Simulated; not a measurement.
**Where V_H puts its levels in the gap of AlH3 (Fd-3m)**

Wanted: the transition levels of a vacancy in AlH3 (Fd-3m), from a cell of 128 host atoms with 1 H taken out.

Program: an electronic-structure code. Level of theory: place-levels on PBEsol runs: charge-transition levels and formation energies with image-charge correction and potential alignment at the atomic sites. Results are calculated unless marked as measured.

## 1. Starting point

The cell holds 127 atoms: 32 Al and 95 H. Its edges and angles: a = 12.758 Å, b = 12.758 Å, c = 12.758 Å, α = 60.0°, β = 60.0°, γ = 60.0°. It derives from AlH3 (space group Fd-3m). Nearest the centre at fractional (0.348, 0.348, 0.652): Al19 at 1.72 Å, Al20 at 1.72 Å, H13 at 2.36 Å, H15 at 2.36 Å, H31 at 2.36 Å, H29 at 2.36 Å, H22 at 2.51 Å, H24 at 2.51 Å.

Screening for the image-charge correction: ε∞ = 3.61, ε0 = 7.73, computed on the host (DFPT, PBEsol).

The cell's shortest repeat is 12.8 Å.

## 2. What was run first

A transition level is the Fermi level at which two charge states cost the same, so each charge needs its own total energy, at its own relaxed structure.

Each atom starts 0.03 Å or so off its site in a random direction: a symmetric start keeps its symmetry, and would miss off-centre moves and Jahn–Teller distortions. Forces are taken at the zone centre alone. The cell holds 1 electron more than the neutral one, with a uniform background that keeps it neutral on the whole.

One of the inputs; charge, spin and start change from state to state.

Contents of qm1.relax/input.yaml:

```yaml
crystal:
  lattice:
    - [0.0, 4.51051379, 4.51051379]
    - [4.51051379, 0.0, 4.51051379]
    - [4.51051379, 4.51051379, 0.0]
  atoms:
    - { symbol: Al, position: [0.125, 0.625, 0.625] }
    - { symbol: Al, position: [0.625, 0.125, 0.625] }
    - { symbol: Al, position: [0.625, 0.625, 0.125] }
    - { symbol: Al, position: [0.625, 0.625, 0.625] }
    - { symbol: H, position: [0.30329928, 0.30329928, 0.69670072] }
    - { symbol: H, position: [0.69670072, 0.69670072, 0.30329928] }
    - { symbol: H, position: [0.30329928, 0.69670072, 0.30329928] }
    - { symbol: H, position: [0.69670072, 0.30329928, 0.69670072] }
    - { symbol: H, position: [0.69670072, 0.30329928, 0.30329928] }
    - { symbol: H, position: [0.30329928, 0.69670072, 0.69670072] }
    - { symbol: H, position: [0.94670072, 0.94670072, 0.55329928] }
    - { symbol: H, position: [0.55329928, 0.55329928, 0.94670072] }
    - { symbol: H, position: [0.94670072, 0.55329928, 0.94670072] }
    - { symbol: H, position: [0.55329928, 0.94670072, 0.55329928] }
    - { symbol: H, position: [0.55329928, 0.94670072, 0.94670072] }
    - { symbol: H, position: [0.94670072, 0.55329928, 0.55329928] }
  supercell: [2, 2, 2]
  defects: [{ vacancy: 21 }]
total_charge: -1
basis:
  ecutwfc: 420
  xc_grid: 2
hamiltonian:
  xc: pbesol
kpoints:
  mp_grid: { grid: [1, 1, 1] }
scf:
  occupations: { method: fixed }
  max_iter: 60
output:
  forces: true
  charged_corrections: { epsilon: 3.61, static_epsilon: 7.73 }
relax:
  f_tol: 0.02
  max_steps: 80
  random_displacement: { amplitude: 0.03, seed: 9342 }
checkpoint:
  write: "../qm1.relax.run"
  compress: false
  write_wavefunctions: true
  write_every: 100000
```

The run is started by

```bash
dft run input.yaml --threads 4 --pin off --max-ram 6594MiB --backend cpu --events-out ev --progress --plain --runs-dir out
```

Defect states can disperse in a cell of this size, so the energy is taken again at a 2×2×2 shifted mesh, on the relaxed structure.

The run of this state that the levels use, under PBEsol:

Contents of qm1.point/input.yaml:

```yaml
crystal:
  checkpoint: "../qm1.relax.run"
  host: checkpoint
total_charge: -1
basis:
  ecutwfc: 420
  xc_grid: 2
hamiltonian:
  xc: pbesol
kpoints:
  mp_grid: { grid: [2, 2, 2], shift: [0.5, 0.5, 0.5] }
scf:
  occupations: { method: fermi_dirac, width: 0.01 }
  max_iter: 60
output:
  forces: true
  eigenvalues: true
  charged_corrections:
    epsilon: 3.61
    static_epsilon: 7.73
    defect_position: [0.347455, 0.347455, 0.652545]
  eigenstates: { localisation: true }
  populations: true
  band_densities: [{ bands: [v1, v1] }, { bands: [c1, c1] }]
  write_density: true
  write_potential: true
  volumetric_format: npy
checkpoint:
  read: "../qm1.relax.run"
  write: "../qm1.point.run"
  compress: false
  write_wavefunctions: false
  write_every: 100000
```

Relaxations under PBEsol at the zone centre alone; times on 4 threads of Arm Neoverse V2, shared host:

```
charge  moment (μB)  occupations    outcome  steps  largest displacement against the far atoms (Å)  time
    −1            0        fixed  converged      7                                            0.29  35 s
     0            1        fixed  converged      4                                            0.11  50 s
    +1            0        fixed  converged     14                                            0.69  64 s
```

Single points under PBEsol at a 2×2×2 shifted mesh; times on 4 threads of Arm Neoverse V2, shared host:

```
charge  moment (μB)  occupations    outcome     time
    −1            0  fermi-dirac  converged     83 s
     0            1  fermi-dirac  converged  3.9 min
    +1            0  fermi-dirac  converged     80 s
```

Distances (Å) from the ideal centre to the nearest atoms after relaxation with PBEsol:

```
charge  moment (μB)       1.       2.       3.       4.      5.      6.
    −1            0  Al 1.44  Al 1.44   H 2.31   H 2.31  H 2.31  H 2.31
     0            1  Al 1.66  Al 1.66   H 2.27   H 2.27  H 2.27  H 2.27
    +1            0   H 1.90   H 1.90  Al 1.98  Al 1.98  H 2.18  H 2.18
```

## 3. place-levels, PBEsol

A charged cell interacts with its images and the background, and its potential has another zero than the host's. place-levels removes the first by a point-charge model, screened by the static dielectric constant since the ions have relaxed around the charge, and the second by comparing potentials at atoms far from the defect.

The host is a run of the defect-free crystal in the same cutoffs, grids and k-points, so that basis and sampling errors cancel in part in the differences. The host is run in a cell of 16 atoms on a matching mesh. Its band edges are searched through the zone by a band path, so the gap is smaller than, or equal to, that on the mesh. Chemical potentials are energies per atom of H (H2 molecule), run with the same functional and cutoff.

Contents of levels.point.yaml:

```yaml
host:
  run: host.point.run
states: [qm1.point.run, q0_M1.point.run, qp1.point.run]
geometry_from:
  qm1.point.run: qm1.relax.run
  q0_M1.point.run: q0_M1.relax.run
  qp1.point.run: qp1.relax.run
  host.point.run: host.relax.run
chemical_potentials:
  H:
    energy: -15.609288
    dataset: "<sha256 of the dataset>"
```

The run is started by

```bash
dft place-levels levels.point.yaml -- --threads 4 --pin off --max-ram 6594MiB
```

Numbers of over 12 decimals in the logs are rounded to 6 here.

The log of the run:

```text
[... repeated set-up lines and file paths are left out, and long positions are rounded to six places ...]
(+1/0) 1.669 eV above the valence edge, 1.275 eV under the conduction edge
(0/-1) 1.766 eV above the valence edge, 1.179 eV under the conduction edge
formation energy of charge +1: -0.335 eV with the Fermi level at the valence edge
formation energy of charge 0: +1.334 eV with the Fermi level at the valence edge
formation energy of charge -1: +3.100 eV with the Fermi level at the valence edge
  edges by pbesol, gap 2.945 eV; the host is sampled to repeats of 25.52 Å
  the defect's cells are sampled to repeats of 25.52 Å, like sampling
  charge +1: -18271.3698 eV with its correction of +0.204 eV, at epsilon 7.73, aligned at sites: -0.0330 eV, mean over 6 atomic sites at or beyond 6.38 Å from the defect at [0.3475, 0.3475, 0.6525], with +0.000000 for the charge's moments and without [...]
  charge 0: +0.000 eV for its dipole among its images, +0.000 omitted
  charge -1: -18268.2038 eV with its correction of +0.223 eV, at epsilon 7.73, aligned at sites: +0.0138 eV, mean over 6 atomic sites at or beyond 6.38 Å from the defect at [0.3475, 0.3475, 0.6525], with +0.000000 for the charge's moments and without [...]
  of states[2] (qp1.point.run): how wide its charge is, is not read beside other atoms or cores, and a band state would take no correction. [...]
  of states[0] (qm1.point.run): how wide its charge is, is not read beside other atoms or cores, and a band state would take no correction. [...]
```

It took 0.24 s on 4 threads of Arm Neoverse V2, shared host.

Under PBEsol the gap is 2.94 eV, (+1/0) 1.67, (0/−1) 1.77 eV.

Levels between the charges placed, in eV above the valence top:

```
        gap (eV)  (+1/0)  (0/−1)
PBEsol      2.94    1.67    1.77
```

Corrections by state:

```
charge  moment (μB)  image terms and alignment (eV)  band filling (eV)  ε used  over the lowest of its charge, as the program ranks them, band filling apart (eV)
    +1          0.0                           0.204                  -    7.73                                                                              0.000
     0          1.0                           0.000                  -       -                                                                              0.000
    −1          0.0                           0.223                  -    7.73                                                                              0.000
```

From the program's caveats on the states, each cut to its opening words:

- charge +1, −1: how wide its charge is, is not read beside other atoms or cores, and a band state would take no correction
- charge +1: its displacements don't fall off away from the defect: farther atoms stand 0.038 Å off the host's places

Chemical potentials of the elements' reference phases, run alike. Formation energies (elemental references), with the Fermi level at the valence top and at the conduction bottom (gap 2.94 eV):

```
charge  at valence top (eV)  at conduction bottom (eV)  correction included (eV)
    +1                -0.33                       2.61                      0.20
     0                 1.33                       1.33                      0.00
    −1                 3.10                       0.16                      0.22
```

```
Fermi level (eV)  lowest formation energy (eV)
            0.00                         -0.33
            0.27                         -0.07
            0.53                          0.20
            0.80                          0.47
            1.07                          0.74
            1.34                          1.00
            1.61                          1.27
            1.87                          1.23
            2.14                          0.96
            2.41                          0.69
            2.68                          0.42
            2.94                          0.16
```

## 4. Effect of the sampling

The relaxations' own energies give the levels at their sampling, for comparison.

Contents of levels.relax_mesh.yaml:

```yaml
host:
  run: host.relax.run
states: [qm1.relax.run, q0_M1.relax.run, qp1.relax.run]
chemical_potentials:
  H:
    energy: -15.609288
    dataset: "<sha256 of the dataset>"
```

The run is started by

```bash
dft place-levels levels.relax_mesh.yaml -- --threads 4 --pin off --max-ram 6594MiB
```

The log of the run:

```text
(+1/0) 1.685 eV above the valence edge, 1.257 eV under the conduction edge
(0/-1) 1.788 eV above the valence edge, 1.153 eV under the conduction edge
formation energy of charge +1: -0.326 eV with the Fermi level at the valence edge
formation energy of charge 0: +1.359 eV with the Fermi level at the valence edge
formation energy of charge -1: +3.148 eV with the Fermi level at the valence edge
  edges by pbesol, gap 2.942 eV; the host is sampled to repeats of 12.76 Å
[... the lines on each state left out ...]
```

Elapsed: 0.13 s, on 4 threads.

Levels between neighbouring charges, in eV above the valence top:

```
                       gap (eV)  (+1/0)  (0/−1)
the zone centre alone      2.94    1.68    1.79
 a 2×2×2 shifted mesh      2.94    1.67    1.77
```

Going from the zone centre alone to a 2×2×2 shifted mesh moves the levels that carry no band-filling term by up to 0.02 eV and formation energies against the elements by up to 0.05 eV.

## 5. Levels against the band edges, r2SCAN

r2SCAN on the same structure is run to see how far the result rests on the functional, though not on the errors that semilocal functionals share; the sampling changes too, to the zone centre alone, so differences hold both changes.

qm1.r2scan/input.yaml, as its differences from qm1.point/input.yaml of step 2:

```diff
@@ -5,8 +5,8 @@
 basis:
-  ecutwfc: 420
+  ecutwfc: 500
   xc_grid: 2
 hamiltonian:
-  xc: pbesol
+  xc: r2scan
 kpoints:
-  mp_grid: { grid: [2, 2, 2], shift: [0.5, 0.5, 0.5] }
+  mp_grid: { grid: [1, 1, 1] }
 scf:
@@ -28,4 +28,3 @@
 checkpoint:
-  read: "../qm1.relax.run"
-  write: "../qm1.point.run"
+  write: "../qm1.r2scan.run"
   compress: false
```

Run time: 22 s. Hardware: 4 threads; peak memory 2.1 GiB; 86 s of CPU time.

Contents of levels.r2scan.yaml:

```yaml
host:
  run: host.r2scan.run
states: [qm1.r2scan.run, q0_M1.r2scan.run, qp1.r2scan.run]
geometry_from:
  qm1.r2scan.run: qm1.relax.run
  q0_M1.r2scan.run: q0_M1.relax.run
  qp1.r2scan.run: qp1.relax.run
  host.r2scan.run: host.relax.run
chemical_potentials:
  H:
    energy: -15.945667
    dataset: "<sha256 of the dataset>"
```

The run is started by

```bash
dft place-levels levels.r2scan.yaml -- --threads 4 --pin off --max-ram 6594MiB
```

The log of the run:

```text
(+1/0) 2.034 eV above the valence edge, 1.734 eV under the conduction edge
(0/-1) 2.437 eV above the valence edge, 1.330 eV under the conduction edge
formation energy of charge +1: -0.667 eV with the Fermi level at the valence edge
formation energy of charge 0: +1.366 eV with the Fermi level at the valence edge
formation energy of charge -1: +3.803 eV with the Fermi level at the valence edge
  edges by r2scan, gap 3.767 eV; the host is sampled to repeats of 12.76 Å
[... the lines on each state left out ...]
```

Run time: 0.24 s. Hardware: 4 threads.

Under r2SCAN the gap is 3.77 eV, (+1/0) 2.03, (0/−1) 2.44 eV.

## 6. The ladder

Levels between neighbouring charges, in eV above each run's own valence top:

```
                                                gap (eV)  (+1/0)  (0/−1)  CPU time a state at this stage (restarts are quicker than cold starts)
                    PBEsol, 2×2×2 shifted mesh      2.94    1.67    1.77                                                                 8.6 min
r2SCAN on PBEsol structures, zone centre alone      3.77    2.03    2.44                                                                 2.7 min
```

## 7. What came out

- gap of the host: 2.94 eV (PBEsol)
- level (plus 1/0): 1.67 eV above the valence top
- level (0/minus 1): 1.77 eV above the valence top
- lowest of the charges placed, just above the valence top (0.02 eV): +1
- lowest of the charges placed, just below the conduction bottom (0.02 eV): −1
- lowest formation energy at mid-gap of the charges run, elemental references: 1.14 eV

What this shows: Of the charges placed (−1, 0 and +1), the lowest changes at 1.67 eV (+1/0) and 1.77 eV (0/−1) above the valence top, in a gap of 2.94 eV. Charges above +1 and below −1 were not placed, so these runs say nothing of levels that involve them. States placed: +1 at 0 μB; 0 at 1 μB; −1 at 0 μB. Other spin states or structures, where not listed, weren't placed. Going from the zone centre alone to a 2×2×2 shifted mesh moves the levels that carry no band-filling term by up to 0.02 eV and formation energies against the elements by up to 0.05 eV. Keep in mind: PBEsol makes the gap too small and tends to spread out bound carriers.

[Logs are printed without paths, hosts, clocks, repeated set-up lines and the standing remarks that a program may print on its own settings, such as how far it seeks lower states.]

[Hosts, paths, dates, database ids (printed as entryN), source tags and the programs' standing remarks are cut or masked in the printed files.]

[Where a table of states has a column of steps, it counts the stored structures, which are thinned; the runs took as many ionic steps or more.]

[A defect's name tells the site on which it was built; relaxed atoms can leave that site.]

[For some hosts the program warned that the k-mesh of the response run may be too coarse for force constants and the static dielectric constant; such warnings are not shown here.]
